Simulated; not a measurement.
# Bands by layer and vacuum level of the (100) face of In (6-atom slab), part 3 of 3

Wanted: the bands by layer, the work function or ionisation potential, and valence spectra of the (100) face of In (6-atom slab).

DFT, PBE, plane-wave PAW, default files, scalar-relativistic (the session's first sound run).

So far, work function, upper face (eV): step 3 (relaxation) 3.77.

## Step 4: Layer-resolved bands, DOS and potential (continued)

Regions along c: top from 12.2 to 18.6 Å, middle from 8.9 to 12.2 Å.

States with weight above 0.08 nearest the zero at X of the zone, within the window kept, -8.0 to 2.1 eV (levels that the program groups as degenerate share a row):

```
E (eV)  weight, total  weight, top  weight, middle
 -5.34           2.00         0.48            1.04
 -4.40           2.00         0.84            0.32
 -2.73           2.00         0.68            0.64
 -0.80           2.00         0.74            0.52
  0.95           2.00         0.83            0.34
  1.09           2.00         0.44            1.12
  1.88           2.00         0.47            1.06
```

States with weight above 0.08 nearest the zero at Γ of the zone, within the window kept, -8.0 to 2.1 eV (levels that the program groups as degenerate share a row):

```
E (eV)  weight, total  weight, top  weight, middle
 -6.60           1.00         0.34            0.33
 -4.58           1.00         0.37            0.26
 -2.92           1.00         0.41            0.17
 -2.75           1.00         0.22            0.57
 -2.32           1.00         0.24            0.52
 -1.26           1.00         0.43            0.14
 -0.54           1.00         0.39            0.22
  0.34           1.00         0.31            0.38
  0.51           1.00         0.33            0.35
  1.00           1.00         0.41            0.17
```

States with weight above 0.08 nearest the zero at Y of the zone, within the window kept, -8.0 to 2.1 eV (levels that the program groups as degenerate share a row):

```
E (eV)  weight, total  weight, top  weight, middle
 -7.58           2.00         0.48            1.03
 -6.62           2.00         0.85            0.30
 -5.06           2.00         0.66            0.69
 -2.30           2.00         0.69            0.63
  0.06           2.00         0.79            0.41
```

States with weight above 0.08 nearest the zero at S of the zone, within the window kept, -8.0 to 2.1 eV (levels that the program groups as degenerate share a row):

```
E (eV)  weight, total  weight, top  weight, middle
 -4.08           2.00         0.49            1.02
 -3.22           2.00         0.84            0.32
 -3.05           2.00         0.48            1.03
 -2.08           2.00         0.88            0.25
 -1.87           2.00         0.66            0.68
 -0.62           2.00         0.64            0.71
  1.02           2.00         0.69            0.63
```

The largest force component on a free atom is 0.051 eV/Å, a little over the usual target of 0.03 eV/Å. The work function differs by 0.08 eV from that of the relaxation's coarser mesh, a measure of the mesh error. At the Fermi level the DOS is 3.28 states/eV a cell, and on the broadened curves In 5p holds 71 % of the total there.

## Step 5: With spin–orbit coupling

This step: DFT, PBE, plane-wave PAW, default files, with spin-orbit coupling.

Spin–orbit coupling splits and shifts levels of heavy atoms, so the bands are solved again with spinors.

Contents of input.yaml:

```yaml
crystal:
  lattice:
    - [3.25094, 0.0, 0.0]
    - [0.0, 4.9474, 0.0]
    - [0.0, 0.0, 21.12735]
  atoms:
    - { symbol: In, position: [1.0, 1.0, 0.6893554716] }
    - { symbol: In, position: [0.5, 0.5, 0.6169536254] }
    - { symbol: In, position: [1.0, 1.0, 0.538468383] }
    - { symbol: In, position: [0.5, 0.5, 0.461531617] }
    - { symbol: In, position: [1.0, 1.0, 0.3830463746] }
    - { symbol: In, position: [0.5, 0.5, 0.3106445284] }
kpoints:
  mp_grid: { grid: [12, 8, 1] }
  band_path:
    path:
      - [0.5, 0.0, 0.0]
      - [0.0, 0.0, 0.0]
      - [0.0, 0.5, 0.0]
      - [0.5, 0.5, 0.0]
      - [0.5, 0.0, 0.0]
    npoints: 15
scf:
  occupations: { method: fermi_dirac, width: 0.05 }
  n_extra_bands: 22
hamiltonian:
  xc: pbe
  pseudopotentials: { kind: paw_fr }
output:
  forces: true
  write_potential: true
  volumetric_format: []
  fatbands: true
magnetization:
  noncollinear: true
  spin_orbit: true
```

Started as:

```sh
$ dft run input.yaml --threads 4 --pin off --max-ram 12288MiB --backend cpu --events-out ev --progress --plain --runs-dir out
```

Numbers of over 12 decimals in the logs are rounded to 6 here.

The program printed:

```text
[...]
non-collinear run that drives no moment, with spin-orbit: no starting moment large enough to seed its density (crystal.atoms[].spin), no starting occupations that ask for one, no magnetisation constraint and no magnetic field, so the semilocal B_xc is pinned to zero
Crystal: 6 atoms, lattice volume = 339.806 Å³
Basis set: ecut = 420 eV, 6685 PW (Γ), exchange–correlation on 48×72×288 points (8 copies of the dense FFT grid, shifted against one another)
Bands: 100, of which v1, the nominal top of the filled ones, is band 78 counted from 1 (77 counted from 0)
Symmetry: 8 space group operations + 8 with time reversal
[...]
k-points: 35 of 96
Projection manifold: j_resolved (fully-relativistic pseudo-atomic orbitals)
[...]
SCF iter   1: F=—  HF=-33598.199096 eV  |F-HF|=—  |Δ(HF+E_count)|=         —  Δρ=1.02e-2  dr2=2.19e0  dr2_m=0.00e0 (ungated)  ethr=2.73e-3  |M|=0.00e0 ∫|m|=0.00e0 μB  |m|>n=0.0e0 m-floor=0.0e0 τ_xc=0.0e0  β_m=1.00  ⟨swp⟩=2.6  Hψ=10133  notcnv=0  defer=4
[...]
spin=Noncollinear: LDOS preconditioning applied to the charge; magnetization (m_x, m_y, m_z) channels mix plain (no charge-response kernel on spin).
SCF iter   2: F=—  HF=-33597.971618 eV  |F-HF|=—  |Δ(HF+E_count)|=   2.27e-1  Δρ=9.55e-3  dr2=4.45e-1  dr2_m=0.00e0 (ungated)  ethr=2.73e-3  |M|=0.00e0 ∫|m|=0.00e0 μB  |m|>n=0.0e0 m-floor=0.0e0 τ_xc=0.0e0  β_m=0.87  ⟨swp⟩=3.6  Hψ=4720  notcnv=0  defer=196
[...]
SCF iter   9: F=-33597.869598 eV  HF=-33597.869598 eV  |F-HF|=2.85e-9  |Δ(HF+E_count)|=   1.06e-8  Δρ=9.36e-7  dr2=4.40e-9  dr2_m=0.00e0 (ungated)  ethr=1.28e-10  |M|=0.00e0 ∫|m|=0.00e0 μB  |m|>n=0.0e0 m-floor=0.0e0 τ_xc=0.0e0  ⟨swp⟩=9.8  Hψ=11196  notcnv=0
SCF 1 converged in 9 iterations: F = -33597.869598 eV  dr2 = 4.40e-9
[...]
SCF converged after 9 iterations
Magnetization: |M| = 0.0000 μB,  M = (+0.0000, +0.0000, +0.0000) μB
Absolute magnetization: 0.0000 μB (∫|m|)
  site 0: m = (+0.0000, +0.0000, +0.0000) μB, |m| = 0.0000 μB  (R = 1.31 Å)
  site 1: m = (+0.0000, +0.0000, +0.0000) μB, |m| = 0.0000 μB  (R = 1.34 Å)
  site 2: m = (+0.0000, +0.0000, +0.0000) μB, |m| = 0.0000 μB  (R = 1.31 Å)
  site 3: m = (+0.0000, +0.0000, +0.0000) μB, |m| = 0.0000 μB  (R = 1.31 Å)
  site 4: m = (+0.0000, +0.0000, +0.0000) μB, |m| = 0.0000 μB  (R = 1.34 Å)
  site 5: m = (+0.0000, +0.0000, +0.0000) μB, |m| = 0.0000 μB  (R = 1.31 Å)
Free energy (F): -33597.869598 eV
[...]
Internal energy: -33597.840890 eV  (E = F + TS)
E sigma→0 (E₀):  -33597.855244 eV
Entropy (-TS):   -0.028708 eV (-4.785 meV/atom)
Fermi energy:    2.781328 eV
[...]
--- Forces (eV/Å), atoms counted from 1 ---
  atom   1  In     0.00000000     0.00000000    -0.03130638
  atom   2  In     0.00000000     0.00000000     0.05076599
  atom   3  In     0.00000000     0.00000000    -0.11193870
  atom   4  In     0.00000000     0.00000000     0.11193870
  atom   5  In     0.00000000     0.00000000    -0.05076599
  atom   6  In     0.00000000     0.00000000     0.03130638
  max |Σ_I F_I| component: 2.08e-17 eV/Å
--- Band table (eV; the first three rows and the last of 35) ---
  k-point 0: bands = [... 74 lower, 1.5150, 1.5150, 2.2396, 2.2396, 3.1385, 3.1385, 3.3021, 3.3021, ... 18 higher]
  k-point 1: bands = [... 74 lower, 1.8866, 1.8866, 1.9229, 1.9229, 3.2068, 3.2068, 3.5963, 3.5963, ... 18 higher]
  k-point 2: bands = [... 74 lower, 1.1474, 1.1474, 2.9855, 2.9855, 3.2047, 3.2047, 4.1967, 4.1967, ... 18 higher]
  k-point 34: bands = [... 74 lower, 0.7047, 0.7047, 0.9348, 0.9348, 0.9348, 0.9348, 2.1520, 2.1520, ... 18 higher]
```

Run time: 6 min. Hardware: 4 threads of Arm Neoverse V1, shared host; peak memory 3 GiB; 24 min of CPU time.

Numbers from this step:

* free energy: -33597.8696 eV
* energy at zero smearing: -33597.8552 eV
* smearing term TS: 0.02871 eV
* Fermi energy: 2.781 eV
* work function, upper face: 3.707 eV
* work function, lower face: 3.707 eV

Electronic bands along the path, in eV, zero at the Fermi level; # counts the bands kept:

```
          point    #13    #14    #15    #16    #17    #18    #19    #20
              X   0.94   0.94   0.94   0.94   1.08   1.08   1.08   1.08
0.53 of the way  -0.07  -0.07   0.47   0.47   0.97   0.97   1.35   1.35
              Γ  -0.54  -0.54   0.36   0.36   0.52   0.52   1.01   1.01
0.53 of the way   0.11   0.11   0.49   0.49   1.57   1.57   2.62   2.62
              Y   0.07   0.07   0.07   0.07   2.59   2.59   2.59   2.59
0.53 of the way   0.96   0.96   0.98   0.98   1.09   1.09   1.11   1.11
              S  -1.85  -1.85  -1.85  -1.85  -0.63  -0.63  -0.63  -0.63
0.47 of the way  -0.71  -0.71  -0.71  -0.71  -0.60  -0.60  -0.58  -0.58
              X   0.94   0.94   0.94   0.94   1.08   1.08   1.08   1.08
```

Side by side:

```
                      quantity  this run  base run  difference
work function, upper face (eV)    3.7068    3.6924      0.0144
work function, lower face (eV)    3.7068    3.6924      0.0144
```

Of the bands kept, 8 cross the Fermi level on this path (spinor bands, one electron each).

## Step 6: Density and potential on the grid

This step: DFT, PBE, plane-wave PAW, default files, scalar-relativistic.

The density, the localisation function and the potential are written on the grid, to look at the bonding.

Contents of input.yaml:

```yaml
crystal:
  lattice:
    - [3.25094, 0.0, 0.0]
    - [0.0, 4.9474, 0.0]
    - [0.0, 0.0, 21.12735]
  atoms:
    - { symbol: In, position: [1.0, 1.0, 0.6893554716] }
    - { symbol: In, position: [0.5, 0.5, 0.6169536254] }
    - { symbol: In, position: [1.0, 1.0, 0.538468383] }
    - { symbol: In, position: [0.5, 0.5, 0.461531617] }
    - { symbol: In, position: [1.0, 1.0, 0.3830463746] }
    - { symbol: In, position: [0.5, 0.5, 0.3106445284] }
kpoints:
  mp_grid: { grid: [12, 8, 1] }
scf:
  occupations: { method: fermi_dirac, width: 0.05 }
  n_extra_bands: 8
hamiltonian:
  xc: pbe
  pseudopotentials: { kind: paw }
output:
  forces: true
  write_density: true
  write_potential: true
  elf: true
  volumetric_format: npy
```

The program printed:

```text
[...]
Crystal: 6 atoms, lattice volume = 339.806 Å³
Basis set: ecut = 420 eV, 6685 PW (Γ), exchange–correlation on 48×72×288 points (8 copies of the dense FFT grid, shifted against one another)
Bands: 47, of which v1, the nominal top of the filled ones, is band 39 counted from 1 (38 counted from 0)
Symmetry: 8 space group operations
[...]
k-points: 35 of 96
[...]
SCF iter   1: F=—  HF=-33586.359727 eV  |F-HF|=—  |Δ(HF+E_count)|=         —  Δρ=9.81e-4  dr2=9.95e-3  ethr=1.77e-3  ⟨swp⟩=7.0  Hψ=6296  notcnv=0  defer=11
[...]
SCF iter   6: F=-33586.352474 eV  HF=-33586.352474 eV  |F-HF|=1.02e-8  |Δ(HF+E_count)|=   1.32e-6  Δρ=3.94e-6  dr2=5.32e-8  ethr=1.28e-10  ⟨swp⟩=15.8  Hψ=14893  notcnv=0
SCF 1 converged in 6 iterations: F = -33586.352474 eV  dr2 = 5.32e-8
[...]
SCF converged after 6 iterations
Free energy (F): -33586.352474 eV
[...]
Internal energy: -33586.324293 eV  (E = F + TS)
E sigma→0 (E₀):  -33586.338384 eV
Entropy (-TS):   -0.028181 eV (-4.697 meV/atom)
Fermi energy:    2.797731 eV
[...]
--- Forces (eV/Å), atoms counted from 1 ---
  atom   1  In     0.00000000     0.00000000    -0.02524149
  atom   2  In     0.00000000     0.00000000     0.05141404
  atom   3  In     0.00000000     0.00000000    -0.10603980
  atom   4  In     0.00000000     0.00000000     0.10603980
  atom   5  In     0.00000000     0.00000000    -0.05141404
  atom   6  In     0.00000000     0.00000000     0.02524149
  max |Σ_I F_I| component: 3.47e-18 eV/Å
--- Band table (eV; the first three rows and the last of 35) ---
  k-point 0: bands = [... 35 lower, 0.0440, 0.4808, 1.5325, 2.2542, 3.1374, 3.3025, 3.7997, 5.2428, ... 4 higher]
  k-point 1: bands = [... 35 lower, -0.6694, 1.1868, 1.8978, 1.9321, 3.2222, 3.5904, 4.4552, 5.0176, ... 4 higher]
  k-point 2: bands = [... 35 lower, -1.5983, 0.7892, 1.1533, 2.9989, 3.2122, 4.2091, 5.2480, 5.6144, ... 4 higher]
  k-point 34: bands = [... 35 lower, -0.2499, 0.7185, 0.7185, 0.9266, 0.9266, 2.1734, 2.1734, 3.8144, ... 4 higher]
```

Elapsed: 9.2 s, on 4 threads; peak memory 0.97 GiB; 36 s of CPU time.

This step gave:

```yaml
free_energy: -33586.3525 eV
energy_at_zero_smearing: -33586.3384 eV
smearing_term_ts: 0.02818 eV
fermi_energy: 2.798 eV
work_function_upper_face: 3.692 eV
work_function_lower_face: 3.692 eV
```

Valence density in the ca plane at fractional y = 0.000, with atoms of In within 0.2 Å of it. It is the smooth field of the valence electrons, not physical close to the nuclei.

Values in units of 1e0 e/Å³, 5 rows by 16 columns, each cell a mean:
```
0.0 0.0 0.0 0.2 4.4 1.7 0.2 3.0 3.2 0.2 2.0 4.1 0.2 0.0 0.0 0.0
0.0 0.0 0.0 0.1 0.4 0.2 0.1 0.3 0.4 0.1 0.3 0.4 0.1 0.0 0.0 0.0
0.0 0.0 0.0 0.1 0.2 0.1 0.1 0.1 0.1 0.1 0.1 0.2 0.0 0.0 0.0 0.0
0.0 0.0 0.0 0.1 0.9 0.4 0.1 0.7 0.7 0.1 0.5 0.9 0.1 0.0 0.0 0.0
0.0 0.0 0.0 0.3 6.3 2.3 0.2 4.2 4.5 0.2 2.8 5.8 0.2 0.0 0.0 0.0
```
Columns run along c (16.0 Å, from fractional 0.17 to 0.93 of the cell), rows up along a (3.3 Å). Atoms in or near the plane, at fractional coordinates: In at (0.69, 0.00), In at (0.54, 0.00), In at (0.38, 0.00).

ELF in the ca plane at fractional y = 0.000, with atoms of In within 0.2 Å of it. It is the smooth field of the valence electrons, not physical close to the nuclei.

Values, 5 rows by 16 columns, each cell a mean:
```
0.00 0.01 0.09 0.29 0.14 0.22 0.28 0.18 0.18 0.27 0.21 0.16 0.41 0.30 0.03 0.00
0.00 0.01 0.06 0.25 0.27 0.24 0.21 0.26 0.26 0.21 0.24 0.31 0.38 0.13 0.01 0.00
0.00 0.01 0.05 0.20 0.30 0.22 0.14 0.26 0.26 0.15 0.23 0.36 0.29 0.06 0.01 0.00
0.00 0.01 0.07 0.27 0.26 0.25 0.24 0.25 0.26 0.24 0.24 0.28 0.40 0.18 0.01 0.00
0.00 0.01 0.10 0.30 0.09 0.19 0.29 0.15 0.14 0.28 0.18 0.11 0.41 0.33 0.03 0.00
```
Columns run along c (16.0 Å, from fractional 0.17 to 0.93 of the cell), rows up along a (3.3 Å). Atoms in or near the plane, at fractional coordinates: In at (0.69, 0.00), In at (0.54, 0.00), In at (0.38, 0.00).

Electrostatic potential energy in the ca plane at fractional y = 0.000, with atoms of In within 0.2 Å of it. With pseudopotentials it is smooth inside the atoms' cores, unlike the true potential.

Values in eV, 5 rows by 16 columns, each cell a mean:
```
  7   7   6  -1 -34 -19   2 -27 -28   1 -22 -33   0   6   6   6
  6   6   6   4  -6  -1   5  -4  -4   4  -2  -5   4   6   6   6
  6   6   6   5   3   4   5   3   3   5   4   3   6   6   6   6
  6   6   6   3 -15  -5   4 -10 -11   4  -7 -13   3   6   6   6
  7   7   6  -2 -38 -23   1 -31 -32   0 -25 -36  -1   6   6   6
```
Columns run along c (16.0 Å, from fractional 0.17 to 0.93 of the cell; values clipped at the 3rd and 97th percentile), rows up along a (3.3 Å). Atoms in or near the plane, at fractional coordinates: In at (0.69, 0.00), In at (0.54, 0.00), In at (0.38, 0.00).

## Step 7: Spin texture

This step: DFT, PBE, plane-wave PAW, default files, with spin-orbit coupling.

Spinor states on a small grid round the zone centre. With an inversion centre and no moments every level is a pair of opposite spins, so no net spin is expected.

Changes to input.yaml since step 6:

```diff
@@ -14,13 +14,27 @@
   mp_grid: { grid: [12, 8, 1] }
+  band_path:
+    path:
+      - [-0.0776105, -0.1181105, 0.0]
+      - [-0.0582079, -0.1181105, 0.0]
+      - [-0.0388052, -0.1181105, 0.0]
+      - [-0.0194026, -0.1181105, 0.0]
+      - [0.0, -0.1181105, 0.0]
+      - [0.0194026, -0.1181105, 0.0]
+      # [... 73 more points ...]
+      - [0.0582079, 0.1181105, 0.0]
+      - [0.0776105, 0.1181105, 0.0]
+    npoints: 1
 scf:
   occupations: { method: fermi_dirac, width: 0.05 }
-  n_extra_bands: 8
+  n_extra_bands: 22
 hamiltonian:
   xc: pbe
-  pseudopotentials: { kind: paw }
+  pseudopotentials: { kind: paw_fr }
 output:
   forces: true
-  write_density: true
   write_potential: true
-  elf: true
-  volumetric_format: npy
+  volumetric_format: []
+  fatbands: true
+magnetization:
+  noncollinear: true
+  spin_orbit: true
```

The program printed:

```text
[...]
Crystal: 6 atoms, lattice volume = 339.806 Å³
Basis set: ecut = 420 eV, 6685 PW (Γ), exchange–correlation on 48×72×288 points (8 copies of the dense FFT grid, shifted against one another)
Bands: 100, of which v1, the nominal top of the filled ones, is band 78 counted from 1 (77 counted from 0)
Symmetry: 8 space group operations + 8 with time reversal
[...]
k-points: 35 of 96
Projection manifold: j_resolved (fully-relativistic pseudo-atomic orbitals)
[...]
SCF iter   9: F=-33597.869598 eV  HF=-33597.869598 eV  |F-HF|=2.85e-9  |Δ(HF+E_count)|=   1.06e-8  Δρ=9.36e-7  dr2=4.40e-9  dr2_m=0.00e0 (ungated)  ethr=1.28e-10  |M|=0.00e0 ∫|m|=0.00e0 μB  |m|>n=0.0e0 m-floor=0.0e0 τ_xc=0.0e0  ⟨swp⟩=9.8  Hψ=11196  notcnv=0
SCF 1 converged in 9 iterations: F = -33597.869598 eV  dr2 = 4.40e-9
[...]
SCF converged after 9 iterations
Magnetization: |M| = 0.0000 μB,  M = (+0.0000, +0.0000, +0.0000) μB
Absolute magnetization: 0.0000 μB (∫|m|)
  site 0: m = (+0.0000, +0.0000, +0.0000) μB, |m| = 0.0000 μB  (R = 1.31 Å)
  site 1: m = (+0.0000, +0.0000, +0.0000) μB, |m| = 0.0000 μB  (R = 1.34 Å)
  site 2: m = (+0.0000, +0.0000, +0.0000) μB, |m| = 0.0000 μB  (R = 1.31 Å)
  site 3: m = (+0.0000, +0.0000, +0.0000) μB, |m| = 0.0000 μB  (R = 1.31 Å)
  site 4: m = (+0.0000, +0.0000, +0.0000) μB, |m| = 0.0000 μB  (R = 1.34 Å)
  site 5: m = (+0.0000, +0.0000, +0.0000) μB, |m| = 0.0000 μB  (R = 1.31 Å)
Free energy (F): -33597.869598 eV
[...]
Internal energy: -33597.840890 eV  (E = F + TS)
E sigma→0 (E₀):  -33597.855244 eV
Entropy (-TS):   -0.028708 eV (-4.785 meV/atom)
Fermi energy:    2.781328 eV
[...]
--- Forces (eV/Å), atoms counted from 1 ---
  atom   1  In     0.00000000     0.00000000    -0.03130638
  atom   2  In     0.00000000     0.00000000     0.05076599
  atom   3  In     0.00000000     0.00000000    -0.11193870
  atom   4  In     0.00000000     0.00000000     0.11193870
  atom   5  In     0.00000000     0.00000000    -0.05076599
  atom   6  In     0.00000000     0.00000000     0.03130638
  max |Σ_I F_I| component: 2.08e-17 eV/Å
--- Band table (eV; the first three rows and the last of 35) ---
  k-point 0: bands = [... 74 lower, 1.5150, 1.5150, 2.2396, 2.2396, 3.1385, 3.1385, 3.3021, 3.3021, ... 18 higher]
  k-point 1: bands = [... 74 lower, 1.8866, 1.8866, 1.9229, 1.9229, 3.2068, 3.2068, 3.5963, 3.5963, ... 18 higher]
  k-point 2: bands = [... 74 lower, 1.1474, 1.1474, 2.9855, 2.9855, 3.2047, 3.2047, 4.1967, 4.1967, ... 18 higher]
  k-point 34: bands = [... 74 lower, 0.7047, 0.7047, 0.9348, 0.9348, 0.9348, 0.9348, 2.1520, 2.1520, ... 18 higher]
```

Run time: 7.7 min. Hardware: 4 threads; peak memory 3.5 GiB.

Numbers from this step:

```
free energy               : -33597.8696 eV
energy at zero smearing   : -33597.8552 eV
smearing term TS          : 0.02871 eV
Fermi energy              : 2.781 eV
work function, upper face : 3.707 eV
work function, lower face : 3.707 eV
```

The spin that the program lists for each member of a degenerate pair is arbitrary, and the pair's sum vanishes, so no texture is drawn.

## Step 8: What came out

| Item | Value |
| --- | --- |
| work function | 3.69 eV |

In words: The Fermi level of the (100) face of In (6-atom slab) lies 3.69 eV below the vacuum. No level with weight over 0.3 between −3.0 and 2.1 eV at the labelled points has over 36 % of its weight in the top region and under 6 % in the middle, the test used here for a surface state; levels near these limits can still be surface states of a thicker slab. At 21.2 eV the valence spectrum has its highest listed peaks within 10.8 eV at 0.7 eV (In 5p) and 4.2 eV (In 5p). The shell named is the one with most of the intensity, cross sections included, not always the one with most states there. In the main run, from 1486.7 eV towards hard X-rays the In 5s share grows by 8 points, as its cross section falls more slowly with photon energy than those of the shells it gains on. With spin-orbit coupling on, the work function stays within 0.02 eV. Semilocal functionals put filled localised shells such as In 4d too near the top of the filled states. Runs of this task that aren't shown: a run on the same cell and settings as one shown. Small or evenly spaced maxima in the DOS and spectra can be ripples of the k-mesh or the slab's few quantum-well levels. The slab's own atoms span 8.0 Å, so bulk bands appear as a few quantum-well levels, and states of the two faces can mix.

[Logs are printed without paths, hosts, clocks, repeated set-up lines and the standing remarks that a program may print on its own settings, such as how far it seeks lower states.]

[Hosts, paths, dates, database ids (printed as entryN), source tags and the programs' standing remarks are cut or masked in the printed files.]

[Maps of the electrostatic potential energy from the program leave out the sawtooth potential of an applied field or a dipole correction, so their vacuum need not be flat; work functions include it.]
